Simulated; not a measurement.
# Charge state +2 of Ta_Li in LiTaF6 (R-3), part 2 of 2

How does the lattice of LiTaF6 (R-3) respond to Ta_Li at charge +2, and which states lie at the filling edge? The model is a cell of 64 host atoms with 1 Li taken out and 1 Ta put in.

Plane-wave PAW DFT, PBEsol; relaxation and single points of a defect supercell at fixed charge in a uniform background.

So far: Set-up; Geometry, PBEsol.

## Step 3: Single point

Level of this step: plane-wave PAW DFT, PBEsol; single point of a charged defect supercell on the structure relaxed with PBEsol.

The relaxed structure is kept and the sampling changed to a 2×2×2 shifted mesh. This run also reports how far each state near the gap is spread, and the spin density at the nuclei.

The sampling is now a 2×2×2 shifted mesh.

Contents of qp2_M2.point/input.yaml:

```yaml
crystal:
  checkpoint: "../qp2_M2.relax.run"
  host: checkpoint
total_charge: 2
basis:
  ecutwfc: 420
  xc_grid: 2
hamiltonian:
  xc: pbesol
kpoints:
  mp_grid: { grid: [2, 2, 2], shift: [0.5, 0.5, 0.5] }
magnetization:
  spin_polarized: true
  initial_magnetization: 2
  spin_locking: { lock_magnetization: hard }
scf:
  occupations: { method: fermi_dirac, width: 0.01 }
  max_iter: 60
output:
  forces: true
  eigenvalues: true
  charged_corrections:
    epsilon: 2.05
    static_epsilon: 6.02
    defect_position: [0.25, 0.75, 0.75]
  eigenstates: { localisation: true }
  populations: true
  efg: {}
  band_densities: [{ bands: [v1, v1] }, { bands: [c1, c1] }]
  write_density: true
  write_potential: true
  volumetric_format: npy
checkpoint:
  read: "../qp2_M2.relax.run"
  write: "../qp2_M2.point.run"
  compress: false
  write_wavefunctions: false
  write_every: 100000
```

Launch:

```bash
> dft run input.yaml --threads 4 --pin off --max-ram 7536MiB --backend cpu --events-out ev --progress --plain --runs-dir out
```

Numbers of over 12 decimals in the logs are rounded to 6 here.

The program printed:

```text
[...]
crystal.checkpoint: the structure is that of <dir>, a `relax` run, at its step 16: its result, under pbesol at a charge of 2 e; 64 atoms read, 0 with a starting moment; crystal.structure_sha256 for this input is
Ta: output.efg is read without spin–orbit coupling, which moves field gradients at and beside such atoms by some per cent and up to a factor of two; PAW files take it under magnetization.noncollinear and magnetization.spin_orbit
[...]
Crystal: 64 atoms, lattice volume = 974.976 Å³
Basis set: ecut = 420 eV, 19063 PW (Γ), exchange–correlation on 150×150×150 points (8 copies of the dense FFT grid, shifted against one another)
Bands: 301, of which v1, the nominal top of the filled ones, is band 236 counted from 1 (235 counted from 0)
Symmetry: 1 space group operations
[...]
k-points: 4 of 8 (time reversal used)
[...]
Stability of the state it starts from, as read at its close in the collinear treatment: not read negative (Ritz values of 1 − χ₀K, real part plus size of imaginary part, from 0.75 to 0.97, by its mixing steps under no symmetry); [...]
Starting moments: Σ|m| = 2 μB on 64 of 64 sites; this step starts from the density that it was given
[...]
iter 1 solved again at ethr=2.64e-7 eV; its pass at ethr=3.10e-3 eV (dr2=1.24e-3 eV) is discarded
[...]
SCF iter   7: F=-128177.994296 eV  HF=-128177.994296 eV  |F-HF|=2.44e-8  |Δ(HF+E_count)|=   2.18e-8  Δρ=1.21e-6 (↑1.21e-6 ↓1.05e-6)  dr2=3.02e-8  dr2_m=5.09e-10  M=2.000 μB ∫|m|=2.099 μB  ethr=9.38e-12  ⟨swp⟩=7.8  Hψ=12617  notcnv=0
SCF 1 converged in 7 iterations: F = -128177.994296 eV  dr2 = 3.02e-8
[...]
SCF converged after 7 iterations
[...]
Magnetization: 2.0000 μB (237.0000 up, 235.0000 down)
Absolute magnetization: 2.1079 μB (∫|ρ↑−ρ↓|, with the PAW one-centre terms)
[...]
Per-site moments (μB) at R_I (Å): [(-5.063559131607055e-6, 0.834590), (0.029511, 0.775994), (-0.00075276, 0.780260), [... 61 left out ...]
Free energy (F): -128177.994296 eV
[...]
Internal energy: -128177.994075 eV  (E = F + TS)
E sigma→0 (E₀):  -128177.994185 eV
Entropy (-TS):   -0.000221 eV (-0.003 meV/atom)
Fermi energy:    4.631141 (↑ 4.631141, ↓ 2.443675) eV
[...]
--- Forces (eV/Å), atoms counted from 1 ---
  atom   1  Li     0.00137688    -0.00095393    -0.00057727
  atom   2  Ta     0.01444895     0.01276975    -0.02389740
  [... 22 atoms left out ...]
  atom  25  Ta     0.00568153    -0.00151367    -0.00276337
  [... 1 atom left out ...]
  atom  27  F      0.01500751    -0.01513937     0.01788919
  atom  28  F     -0.01655360    -0.01423792     0.02242725
  atom  29  F     -0.00157745     0.01274611     0.01679888
  atom  30  F     -0.01524670     0.01010362    -0.01534186
  atom  31  F      0.01978706     0.01121715    -0.02276442
  atom  32  F     -0.00014514    -0.01477273    -0.01782527
  [... 9 atoms left out ...]
  atom  42  Ta     0.01367220    -0.01189467    -0.01749218
  [... 7 atoms left out ...]
  atom  50  Ta    -0.01711393     0.00297727    -0.01836275
  [... 7 atoms left out ...]
  atom  58  Ta    -0.01084251    -0.01094579     0.02720946
  [... 6 atoms left out ...]
  max |Σ_I F_I| component: 2.88e-6 eV/Å
--- PAW observables at the nuclei: V_zz in 10²¹ V/m², potentials from the cell's mean, atoms counted from 1 ---
  [... 48 lines on atoms farther from the defect left out ...]
  atom  25  Ta V_zz =   -20.493647   η = 0.0235   by run symmetry: allowed
            electrostatic potential = -14479.624731 V   contact ρ = 8144030.777013 e/Å³   contact ρ_s (e/Å³): all electrons -8.445345, valence -7.850876
  [... 2 lines on atoms farther from the defect left out ...]
  atom  27  F  V_zz =   +10.526974   η = 0.2415   by run symmetry: allowed
[...]
atom  28  F  V_zz =   +11.024037   η = 0.0191   by run symmetry: allowed
[...]
atom  29  F  V_zz =   +10.509567   η = 0.2296   by run symmetry: allowed
[...]
atom  30  F  V_zz =   +10.513423   η = 0.2379   by run symmetry: allowed
[...]
atom  31  F  V_zz =   +11.027892   η = 0.0189   by run symmetry: allowed
[...]
atom  32  F  V_zz =   +10.516561   η = 0.2315   by run symmetry: allowed
[...]
atom  42  Ta V_zz =   +29.875623   η = 0.1134   by run symmetry: allowed
[...]
atom  50  Ta V_zz =   +29.866849   η = 0.1165   by run symmetry: allowed
[...]
atom  58  Ta V_zz =   +22.952536   η = 0.0071   by run symmetry: allowed
[...]
--- Charged-cell corrections in eV (Makov–Payne, q = +2.000 e, ε = 2.050 of the electrons, 6.020 with the ions) ---
[...]
E_corr1          = +4.092006  (monopole, q²α_M/2εL)
  F Makov-Payne    = n/a  (the rows are of the electrons' constant alone; dft place-levels tells what screens the charge)
[...]
--- Band table (eV; the first three rows and the last of 8) ---
[...]
[... further k-points left out ...]
--- Löwdin populations: 64 sites ---
  site symbol       q [e]    m [muB]
     0     Li      2.2351    -0.0000
     1     Ta     10.9227     0.0738
  [... 22 atoms left out ...]
    24     Ta     11.3860     1.5121
  [... 1 atom left out ...]
    26      F      7.3947     0.0033
    27      F      7.3979     0.0126
    28      F      7.3950     0.0034
    29      F      7.3944     0.0032
    30      F      7.3979     0.0126
    31      F      7.3952     0.0034
  [... 9 atoms left out ...]
    41     Ta     10.9119     0.0504
  [... 7 atoms left out ...]
    49     Ta     10.9123     0.0513
  [... 7 atoms left out ...]
    57     Ta     10.9227     0.0739
  [... 6 atoms left out ...]
  spilling = 0.003717 (of n_electrons = 472.000000)
--- Band densities, each state counted as filled ---
  window                                       electrons  max residual (eV)  cut levels
  bands: [v1, v1]                    1.000000 + 1.000000             1.3e-4           0
  bands: [c1, c1]                    1.000000 + 1.000000             1.1e-4           0
```

Run time: 2.9 min. Hardware: 4 threads of Arm Neoverse V2, shared host; peak memory 5.5 GiB.

The column dr2 measures how far the density is from self-consistency, as an energy; F and HF (Harris–Foulkes) agree once it is small.

Under PBEsol at a 2×2×2 shifted mesh the largest force component on this structure is 0.03 eV/Å.

States next to the filling edge at the first k-point, on the run's own zero (eigenstates.tsv). The participation number counts the atoms that a state is spread over, of 64; bands count from 0.

| spin | band | energy (eV) | occupation | participation | largest share on | share |
| --- | --- | --- | --- | --- | --- | --- |
| down | 229 | -0.353 | 1.00 | 9.9 | F63 | 0.12 |
| down | 230 | -0.352 | 1.00 | 9.9 | F4 | 0.12 |
| down | 231 | -0.330 | 1.00 | 8.7 | F51 | 0.12 |
| down | 232 | -0.275 | 1.00 | 11.0 | F7 | 0.11 |
| down | 233 | -0.274 | 1.00 | 11.0 | F7 | 0.11 |
| down | 234 | -0.225 | 1.00 | 12.2 | F54 | 0.10 |
| down | 235 | 5.112 | 0.00 | 8.2 | Ta25 | 0.29 |
| down | 236 | 5.354 | 0.00 | 14.6 | Ta25 | 0.15 |
| down | 237 | 5.368 | 0.00 | 14.6 | Ta25 | 0.15 |
| down | 238 | 5.532 | 0.00 | 9.6 | Ta50 | 0.17 |
| down | 239 | 5.566 | 0.00 | 9.5 | Ta42 | 0.19 |
| up | 231 | -0.330 | 1.00 | 8.7 | F51 | 0.12 |
| up | 232 | -0.275 | 1.00 | 10.9 | F7 | 0.11 |
| up | 233 | -0.274 | 1.00 | 11.0 | F7 | 0.11 |
| up | 234 | -0.225 | 1.00 | 12.1 | F54 | 0.10 |
| up | 235 | 4.544 | 1.00 | 3.3 | Ta25 | 0.54 |
| up | 236 | 4.548 | 1.00 | 3.2 | Ta25 | 0.54 |
| up | 237 | 4.691 | 0.00 | 3.8 | Ta25 | 0.49 |
| up | 238 | 5.492 | 0.00 | 10.3 | Ta18 | 0.15 |
| up | 239 | 5.507 | 0.00 | 9.8 | Ta50 | 0.17 |
| up | 240 | 5.527 | 0.00 | 10.1 | Ta18 | 0.16 |
| up | 241 | 5.543 | 0.00 | 9.8 | Ta42 | 0.17 |

Under PBEsol at the first k-point of a 2×2×2 shifted mesh, the highest filled state is spin up, spread over 3 of 64 atoms, and the lowest empty one, 0.14 eV above it, is spin up, spread over 4 of 64 atoms.

Löwdin populations of the atoms near the centre, and their excess over far atoms of the same element, which can also hold differences between inequivalent host sites (the log counts sites from 0):

| atom | distance from the centre (Å) | electrons | excess |
| --- | --- | --- | --- |
| Ta25 | 0.01 | 11.386 | 0.488 |
| F27 | 2.01 | 7.395 | -0.027 |
| F29 | 2.01 | 7.395 | -0.027 |
| F32 | 2.01 | 7.395 | -0.027 |
| F30 | 2.01 | 7.394 | -0.028 |
| F31 | 2.06 | 7.398 | -0.024 |
| F28 | 2.07 | 7.398 | -0.024 |
| Ta50 | 4.05 | 10.912 | 0.014 |

The largest moments in the atoms' spheres: Ta25 0.67, Ta58 0.03, Ta2 0.03, Ta10 0.02, Ta50 0.02, Ta42 0.02 μB.

Contact couplings A = (2/3) μ0 ge μB gN μN ρs / (2S h), for each element's most abundant magnetic isotope:

| atom | isotope | distance from the centre (Å) | contact spin density (e/Å³) | A (MHz) |
| --- | --- | --- | --- | --- |
| Ta25 | 181Ta | 0.01 | -8.45 | -339.1 |
| F31 | 19F | 2.06 | -0.0887 | -27.7 |
| F28 | 19F | 2.07 | -0.0885 | -27.6 |
| Ta58 | 181Ta | 4.05 | -0.476 | -19.1 |
| Ta2 | 181Ta | 4.06 | -0.474 | -19.0 |
| F30 | 19F | 2.01 | -0.0570 | -17.8 |
| F27 | 19F | 2.01 | -0.0568 | -17.7 |
| F29 | 19F | 2.01 | -0.0563 | -17.6 |
| F32 | 19F | 2.01 | -0.0563 | -17.6 |
| Ta10 | 181Ta | 4.05 | -0.323 | -13.0 |

Spin density in the ac plane at fractional y = 0.750, through the centre, with atoms of Li and Ta within 0.45 Å of it.

Ten even steps from '_' (0.00 e/Å³) to '@' (0.41 e/Å³), each cell a mean:
```
______________________________________________________________
______________________________________________________________
________........______________________________________________
________::++##**--..__________________________________________
________..**@@%%##--__________________________________________
____________::::--..__________________________________________
____________--++==++--________________________________________
____________::**@@@@##::______________________________________
______________..--====::______________________________________
____________________..________________________________________
______________________________________________________________
______________________________________________________________
______________________________________________________________
______________________________________________________________
______________________________________________________________
______________________________________________________________
______________________________________________________________
______________________________________________________________
______________________________________________________________
______________________________________________________________
______________________________________________________________
______________________________________________________________
______________________________________________________________
______________________________________________________________
```
Columns run along a (11.1 Å), rows up along c (11.1 Å). Atoms in or near the plane, at fractional coordinates: Li at (0.25, 0.25), Ta at (0.25, 0.75), Li at (0.75, 0.25), Li at (0.75, 0.75).

Electrostatic potential energy in the ac plane at fractional y = 0.750, through the centre, with atoms of Li and Ta within 0.45 Å of it. With pseudopotentials it is smooth inside the atoms' cores, unlike the true potential.

Ten even steps from '_' (-24 eV) to '@' (9 eV), each cell a mean:
```
@@@@@@@@@@@@@@@@@@@@@@@@@@@@@@@@@@@@@@@@@@@@@@@@@@@@@@@@@@@@@@
@@@@@@@@%%%%%%@@@@@@@@@@@@@@@@@@@@@@@@@@@@@@@@@@@@@@@@@@@@@@@@
@@@@%%%%########%%@@@@@@@@@@@@@@@@@@@@@@@@@@@@@@@@@@@@@@@@@@@@
@@@@%%##**--::--++##%%@@@@@@@@@@@@@@@@@@%%%%%%%%@@@@@@@@@@@@@@
@@@@%%##==________::**%%@@@@@@@@@@@@@@@@%%++--==##%%@@@@@@@@@@
@@@@@@%%++__________::**%%@@@@@@@@@@@@@@%%++____..**%%@@@@@@@@
@@@@@@%%##==__________==##%%@@@@@@@@@@@@@@%%==..__==%%@@@@@@@@
@@@@@@@@%%##++::____..++##%%@@@@@@@@@@@@@@@@%%**++**%%@@@@@@@@
@@@@@@@@@@@@%%##++==++**##%%@@@@@@@@@@@@@@@@@@@@%%%%@@@@@@@@@@
@@@@@@@@@@@@@@@@%%%%%%%%%%@@@@@@@@@@@@@@@@@@@@@@@@@@@@@@@@@@@@
@@@@@@@@@@@@@@@@@@@@@@@@@@@@@@@@@@@@@@@@@@@@@@@@@@@@@@@@@@@@@@
@@@@@@@@@@@@@@@@@@@@@@@@@@@@@@@@@@@@@@@@@@@@@@@@@@@@@@@@@@@@@@
@@@@@@@@@@@@@@@@@@@@@@@@@@@@@@@@@@@@@@@@@@@@@@@@@@@@@@@@@@@@@@
@@@@@@@@@@@@@@@@@@@@@@@@@@@@@@@@@@@@@@@@@@@@@@@@@@@@@@@@@@@@@@
@@@@@@@@@@@@@@@@@@@@@@@@@@@@@@@@@@@@@@@@@@@@@@@@@@@@@@@@@@@@@@
@@@@@@@@@@%%%%%%%%@@@@@@@@@@@@@@@@@@@@@@%%%%%%%%@@@@@@@@@@@@@@
@@@@@@@@%%##==--++%%@@@@@@@@@@@@@@@@@@@@%%++--==##%%@@@@@@@@@@
@@@@@@@@@@##::____==%%@@@@@@@@@@@@@@@@@@%%++____::##@@@@@@@@@@
@@@@@@@@@@%%**::__::##%%@@@@@@@@@@@@@@@@@@%%==..__==%%@@@@@@@@
@@@@@@@@@@@@%%##****##%%@@@@@@@@@@@@@@@@@@@@%%**++**%%@@@@@@@@
@@@@@@@@@@@@@@@@@@%%%%@@@@@@@@@@@@@@@@@@@@@@@@@@%%%%@@@@@@@@@@
@@@@@@@@@@@@@@@@@@@@@@@@@@@@@@@@@@@@@@@@@@@@@@@@@@@@@@@@@@@@@@
@@@@@@@@@@@@@@@@@@@@@@@@@@@@@@@@@@@@@@@@@@@@@@@@@@@@@@@@@@@@@@
@@@@@@@@@@@@@@@@@@@@@@@@@@@@@@@@@@@@@@@@@@@@@@@@@@@@@@@@@@@@@@
```
Columns run along a (11.1 Å; values clipped at the 3rd and 97th percentile), rows up along c (11.1 Å). Atoms in or near the plane, at fractional coordinates: Li at (0.25, 0.25), Ta at (0.25, 0.75), Li at (0.75, 0.25), Li at (0.75, 0.75).

Valence density in the ac plane at fractional y = 0.750, through the centre, with atoms of Li and Ta within 0.45 Å of it. It is the smooth field of the valence electrons, not physical close to the nuclei.

Ten steps, logarithmic in the rise over the least value, from '0' (0.0 e/Å³) to '9' (6.6 e/Å³), each cell a mean:
```
0000000000000000000010000000000
1111111100000000000111000000000
1222222221100001111111100000000
1233356543210001122111111110000
0223478885210000122113652110000
0012368888521000001113897211000
0001137898732210000001588411110
0000124677643321000011123111221
1000112344432322000001111111121
0000001111211111000000001111011
0000000000100000000000000111000
0000000000000000000000000000000
0000000000000000000000000000000
0000000000000000000000000000000
0111010011110000111100001100000
0111111111211000122111111111000
0011115641111000011113652111000
0001116995110000000113897211000
0000112786111100000111588411100
0001111132111110000111123111211
0000121100011110000011110001221
0000011100110000000000000100111
0000000000000000000000000000000
0000000000000000000000000000000
```
Columns run along a (11.1 Å), rows up along c (11.1 Å). Atoms in or near the plane, at fractional coordinates: Li at (0.25, 0.25), Ta at (0.25, 0.75), Li at (0.75, 0.25), Li at (0.75, 0.75).

## Step 4: What came out

```json
{"charge": "+2", "total moment": "2.00 μB, locked in the input", "energy gained in the first finished relaxation of this state as set up": "3.14 eV, from the randomly displaced start", "largest displacement from the ideal sites": "0.29 Å", "neighbours of Ta25": "F 2.01, F 2.01, F 2.01, F 2.01, F 2.06, F 2.06 Å", "move of Ta25 off its site": "0.00 Å", "highest filled state at the first k-point": "spin up, spread over 3 of 64 atoms", "lowest empty state at the first k-point": "0.14 eV above it, spin up, spread over 4 of 64 atoms", "largest contact hyperfine coupling": "-339 MHz (181Ta, Ta25)"}
```

**Reading.** At charge +2 the cell relaxes by 3.14 eV from its start (a figure that depends in part on that start) in its first finished relaxation; after the last one (PBEsol) atoms stand up to 0.29 Å from the ideal sites; at the first k-point the highest filled state is spread over 3 of 64 atoms and the lowest empty one lies 0.14 eV above it. The energy fell by 3.140 eV from the randomly displaced start; against the sites as typed, F36 ends farthest off, by 0.29 Å, once the mean shift is taken out. What this leaves open: PBEsol makes the gap too small and tends to spread out bound carriers; spin–orbit coupling, which can matter with heavy atoms, is left out.

[Logs are printed without paths, hosts, clocks, repeated set-up lines and the standing remarks that a program may print on its own settings, such as how far it seeks lower states.]

[Hosts, paths, dates, database ids (printed as entryN), source tags and the programs' standing remarks are cut or masked in the printed files.]

[A defect's name tells the site on which it was built; relaxed atoms can leave that site.]

[For some hosts the program warned that the k-mesh of the response run may be too coarse for force constants and the static dielectric constant; such warnings are not shown here.]
